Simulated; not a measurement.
# EuZn2Ge2: which magnetic order is lowest

Wanted: the moments of EuZn2Ge2 and the energy of each order that was tried.

Program: an electronic-structure code. Level of theory: LDA with U = 6 eV on Eu f; plane-wave spin-polarised DFT, collinear, default PAW files, self-consistent single point. Results are calculated unless marked as measured.

This is a report of a sequence of runs, with most program output left out.

In doubt: couplings from runs with rigid moments are approximate, which bears on exchange couplings and what follows from them.

**1. Starting point**

It takes space group I4/mmm (No. 139, tetragonal). Conventional cell: a = 4.298 Å, b = 4.298 Å, c = 10.610 Å, α = 90.00°, β = 90.00°, γ = 90.00°. Eu has 8 Ge at 3.29 Å and 8 Zn at 3.41 Å nearest. Nearest to Zn lie 4 Ge at 2.56 Å and 4 Zn at 3.04 Å and 4 Eu at 3.41 Å. Nearest to Ge lie 1 Ge at 2.52 Å and 4 Zn at 2.56 Å and 4 Eu at 3.29 Å. Farther neighbours are not listed.

**2. Start 1: ferro +**

A self-consistent run from these starting moments shows which magnetic state they lead to.

All moments start parallel, the simplest order.

input.yaml reads:

```yaml
crystal:
  lattice:
    - [-2.1492312549, 2.1492312549, 5.3051807397]
    - [2.1492312549, -2.1492312549, 5.3051807397]
    - [2.1492312549, 2.1492312549, -5.3051807397]
  atoms:
    - { symbol: Eu, position: [0.0, 0.0, 0.0], spin: 7.0 }
    - { symbol: Zn, position: [0.25, 0.75, 0.5] }
    - { symbol: Zn, position: [0.75, 0.25, 0.5] }
    - { symbol: Ge, position: [0.61866134, 0.61866134, 0.0] }
    - { symbol: Ge, position: [0.38133866, 0.38133866, 0.0] }
magnetization:
  spin_polarized: true
kpoints:
  mp_grid: { grid: [12, 12, 12] }
hamiltonian:
  xc: lda
  hubbard:
    sites: [{ species: Eu, l: f, u_eff: 6.0 }]
    projectors: ortho-atomic
scf:
  occupations: { method: fermi_dirac, width: 0.05 }
  lower_state_search: "off"
checkpoint:
  write: ground.run
  compress: false
  write_wavefunctions: false
  write_every: 100000
```

Command:

```bash
$ dft run input.yaml --threads 4 --pin off --max-ram 8192MiB --backend cpu --events-out ev --progress --plain --runs-dir out
```

Elapsed: 33 s, on 4 threads of Intel Xeon Platinum 8488C (Sapphire Rapids), shared host; peak memory 1.5 GiB; 2 min of CPU time.

Site moment by atom:

| atom | site moment (μB) |
| --- | --- |
| Eu1 | 6.93 |
| Zn2 | 0.00 |
| Zn3 | 0.00 |
| Ge4 | -0.01 |
| Ge5 | -0.01 |

The run ends ferromagnetic, with moments up to 6.93 μB.

**3. Order 2, typed as antiferro q=(0,0,1/2) +−**

Wavevectors q are in fractions of the reciprocal vectors of the first cell as typed.

Opposed moments come next; the k mesh has the same density, so that energies compare.

This order needs a doubled cell of 10 atoms.

input.yaml, the sections that differ from step 2:

```yaml
crystal:
  lattice:
    - [-2.1492312549, 2.1492312549, 5.3051807397]
    - [2.1492312549, -2.1492312549, 5.3051807397]
    - [4.2984625098, 4.2984625098, -10.6103614794]
  atoms:
    - { symbol: Eu, position: [0.0, 0.0, 0.0], spin: 7.0 }
    - { symbol: Eu, position: [0.0, 0.0, 0.5], spin: -7.0 }
    - { symbol: Zn, position: [0.25, 0.75, 0.25] }
    - { symbol: Zn, position: [0.25, 0.75, 0.75] }
    - { symbol: Zn, position: [0.75, 0.25, 0.25] }
    - { symbol: Zn, position: [0.75, 0.25, 0.75] }
    - { symbol: Ge, position: [0.61866134, 0.61866134, 0.0] }
    - { symbol: Ge, position: [0.61866134, 0.61866134, 0.5] }
    - { symbol: Ge, position: [0.38133866, 0.38133866, 0.0] }
    - { symbol: Ge, position: [0.38133866, 0.38133866, 0.5] }
kpoints:
  mp_grid: { grid: [12, 12, 6] }
output:
  write_density: true
  write_potential: true
  elf: true
  volumetric_format: npy
# magnetization, hamiltonian, scf, checkpoint: as in step 2
```

Elapsed: 68 s, on 4 threads; peak memory 4 GiB.

Site moment by atom:

| atom | site moment (μB) |
| --- | --- |
| Eu1 | 6.93 |
| Eu2 | -6.93 |
| Zn3 | 0.00 |
| Zn4 | 0.00 |
| Zn5 | 0.00 |
| Zn6 | 0.00 |
| Ge7 | 0.00 |
| Ge8 | 0.00 |
| Ge9 | 0.00 |
| Ge10 | 0.00 |

The run ends antiferromagnetic, with moments up to 6.93 μB, 0.871 meV an atom above the first run in free energy.

**4. Order 3, typed as antiferro q=(1/2,1/2,1/2) +−**

The cell is doubled to 10 atoms to hold this order.

This run holds the same structure in another cell (a 6.114 → 12.228 Å, b 6.114 → 10.610 Å, c 12.228 → 4.298 Å, α 138.8 → 90.0°, β 138.8 → 69.4°, γ 59.6 → 29.8°).

input.yaml, the sections that differ from step 3:

```yaml
crystal:
  lattice:
    - [-4.2984625098, 4.2984625098, 10.6103614794]
    - [0.0, 0.0, 10.6103614794]
    - [0.0, 4.2984625098, 0.0]
  atoms:
    - { symbol: Eu, position: [0.0, 0.0, 0.0], spin: 7.0 }
    - { symbol: Eu, position: [0.5, 0.0, 0.0], spin: -7.0 }
    - { symbol: Zn, position: [0.5, 0.75, 0.5] }
    - { symbol: Zn, position: [0.0, 0.75, 0.5] }
    - { symbol: Zn, position: [0.0, 0.25, 0.5] }
    - { symbol: Zn, position: [0.5, 0.25, 0.5] }
    - { symbol: Ge, position: [0.0, 0.61866134, 0.0] }
    - { symbol: Ge, position: [0.5, 0.61866134, 0.0] }
    - { symbol: Ge, position: [0.0, 0.38133866, 0.0] }
    - { symbol: Ge, position: [0.5, 0.38133866, 0.0] }
kpoints:
  mp_grid: { grid: [6, 12, 12] }
# magnetization, hamiltonian, scf, checkpoint: as in step 3
# output: removed
```

It took 57 s on 4 threads; peak memory 2.8 GiB.

Site moment by atom:

| atom | site moment (μB) |
| --- | --- |
| Eu1 | 6.93 |
| Eu2 | -6.93 |
| Zn3 | 0.00 |
| Zn4 | 0.00 |
| Zn5 | 0.00 |
| Zn6 | 0.00 |
| Ge7 | 0.01 |
| Ge8 | -0.01 |
| Ge9 | 0.01 |
| Ge10 | -0.01 |

The run ends antiferromagnetic, with moments up to 6.93 μB, 0.108 meV an atom above the first run in free energy.

**5. Start 4: antiferro q=(0,1/2,0) +−**

This order needs a doubled cell of 10 atoms.

This run holds the same structure in another cell (a 12.228 → 6.114 Å, b 10.610 → 12.228 Å, c 4.298 → 6.114 Å, α 90.0 → 138.8°, β 69.4 → 138.8°, γ 29.8 → 59.6°).

input.yaml, the sections that differ from step 4:

```yaml
crystal:
  lattice:
    - [-2.1492312549, 2.1492312549, 5.3051807397]
    - [4.2984625098, -4.2984625098, 10.6103614794]
    - [2.1492312549, 2.1492312549, -5.3051807397]
  atoms:
    - { symbol: Eu, position: [0.0, 0.0, 0.0], spin: 7.0 }
    - { symbol: Eu, position: [0.0, 0.5, 0.0], spin: -7.0 }
    - { symbol: Zn, position: [0.25, 0.375, 0.5] }
    - { symbol: Zn, position: [0.25, 0.875, 0.5] }
    - { symbol: Zn, position: [0.75, 0.125, 0.5] }
    - { symbol: Zn, position: [0.75, 0.625, 0.5] }
    - { symbol: Ge, position: [0.61866134, 0.30933067, 0.0] }
    - { symbol: Ge, position: [0.61866134, 0.80933067, 0.0] }
    - { symbol: Ge, position: [0.38133866, 0.19066933, 0.0] }
    - { symbol: Ge, position: [0.38133866, 0.69066933, 0.0] }
kpoints:
  mp_grid: { grid: [12, 6, 12] }
# magnetization, hamiltonian, scf, checkpoint: as in step 4
```

It took 2.2 min on 4 threads; peak memory 5.8 GiB; 8.7 min of CPU time.

The run ends antiferromagnetic, with moments up to 6.93 μB, 0.466 meV an atom above the first run in free energy.

**6. Ranking**

Lowest of the starts tried; no proof of the ground state. Ranking, by row:

| typed order | final state | order kept | energy over the lowest (meV an atom) | energy (meV a magnetic atom) | largest moment (μB) | net moment (μB a cell) | atoms |
| --- | --- | --- | --- | --- | --- | --- | --- |
| ferro + | ferromagnetic | yes | 0 | 0 | 6.934 | 7.071 | 5 |
| antiferro q=(1/2,1/2,1/2) +- | antiferromagnetic | yes | 0.108 | 0.541 | 6.934 | 0 | 10 |
| antiferro q=(0,1/2,0) +- | antiferromagnetic | yes | 0.466 | 2.329 | 6.931 | 0 | 10 |
| antiferro q=(0,0,1/2) +- | antiferromagnetic | yes | 0.871 | 4.356 | 6.926 | 0 | 10 |

**7. Against a Heisenberg model**

Couplings from a run on the lowest state (rigid moments), for some of the shells:

| pair | distance (Å) | mean J (meV) | range within the shell (meV) |
| --- | --- | --- | --- |
| Eu–Eu | 4.30 | 0.381 | 0 |
| Eu–Eu | 6.08 | -0.0863 | 0 |
| Eu–Eu | 6.11 | 0.0275 | 0 |
| Eu–Eu | 8.60 | 0.0227 | 0 |
| Eu–Eu | 8.62 | 0.00852 | 0 |
| Eu–Eu | 9.61 | -0.0108 | 0 |
| Eu–Eu | 10.55 | -0.0580 | 0 |

With E = −Σ J e·e over ordered pairs, summed pair by pair out to 10.61 Å, the orders cost (meV a magnetic atom):

| typed order | self-consistent | from the couplings |
| --- | --- | --- |
| ferro + | 0.0 | 0.0 |
| antiferro q=(1/2,1/2,1/2) +- | 0.5 | -0.2 |
| antiferro q=(0,1/2,0) +- | 2.3 | 1.1 |
| antiferro q=(0,0,1/2) +- | 4.4 | 2.8 |

**8. Results**

| Item | Value |
| --- | --- |
| lowest state found | ferromagnetic (typed ferro +) |
| largest site moment in that state | 6.93 μB |
| net moment a cell in that state | 7.07 μB |
| next state | antiferromagnetic, 0.541 meV a magnetic atom higher |

**Reading.** Of the runs that finished, the ferromagnetic state from the start «ferro +» lies lowest, with moments up to 6.93 μB, 0.54 meV a magnetic atom below the next, an antiferromagnetic state. The two lowest states lie so close that the mesh, the functional or spin–orbit coupling could swap them. The moments on Eu change by no more than 1 % between the orders, so they keep their size. The couplings rank the orders otherwise than the self-consistent runs; why was not tested.

**Limits.** Only free energies at a smearing of 0.05 eV are compared; with states at the Fermi level the differences shift at zero width. Only the starts of this study were tried; further patterns, canted and longer-period orders are not in the ranking. The cell is a computed entry of a database, at its computed volume; whether it is the phase that this substance takes at low temperature was not checked, so the results belong to this structure alone. The program's own search for lower states was off in the run that this rests on. The 4f shell is half filled, so it carries no orbital moment to first order.

[Logs and program files are shortened in this print: banners, set-up blocks, solver, clock and traceback lines can be left out without a mark of their own.]

[Logs are printed without paths, hosts, clocks, repeated set-up lines and the standing remarks that a program may print on its own settings, such as how far it seeks lower states.]

[Hosts, paths, dates, database ids (printed as entryN), source tags and the programs' standing remarks are cut or masked in the printed files.]

[Where a cell is said to come from a database of computed structures, the database is the Materials Project.]
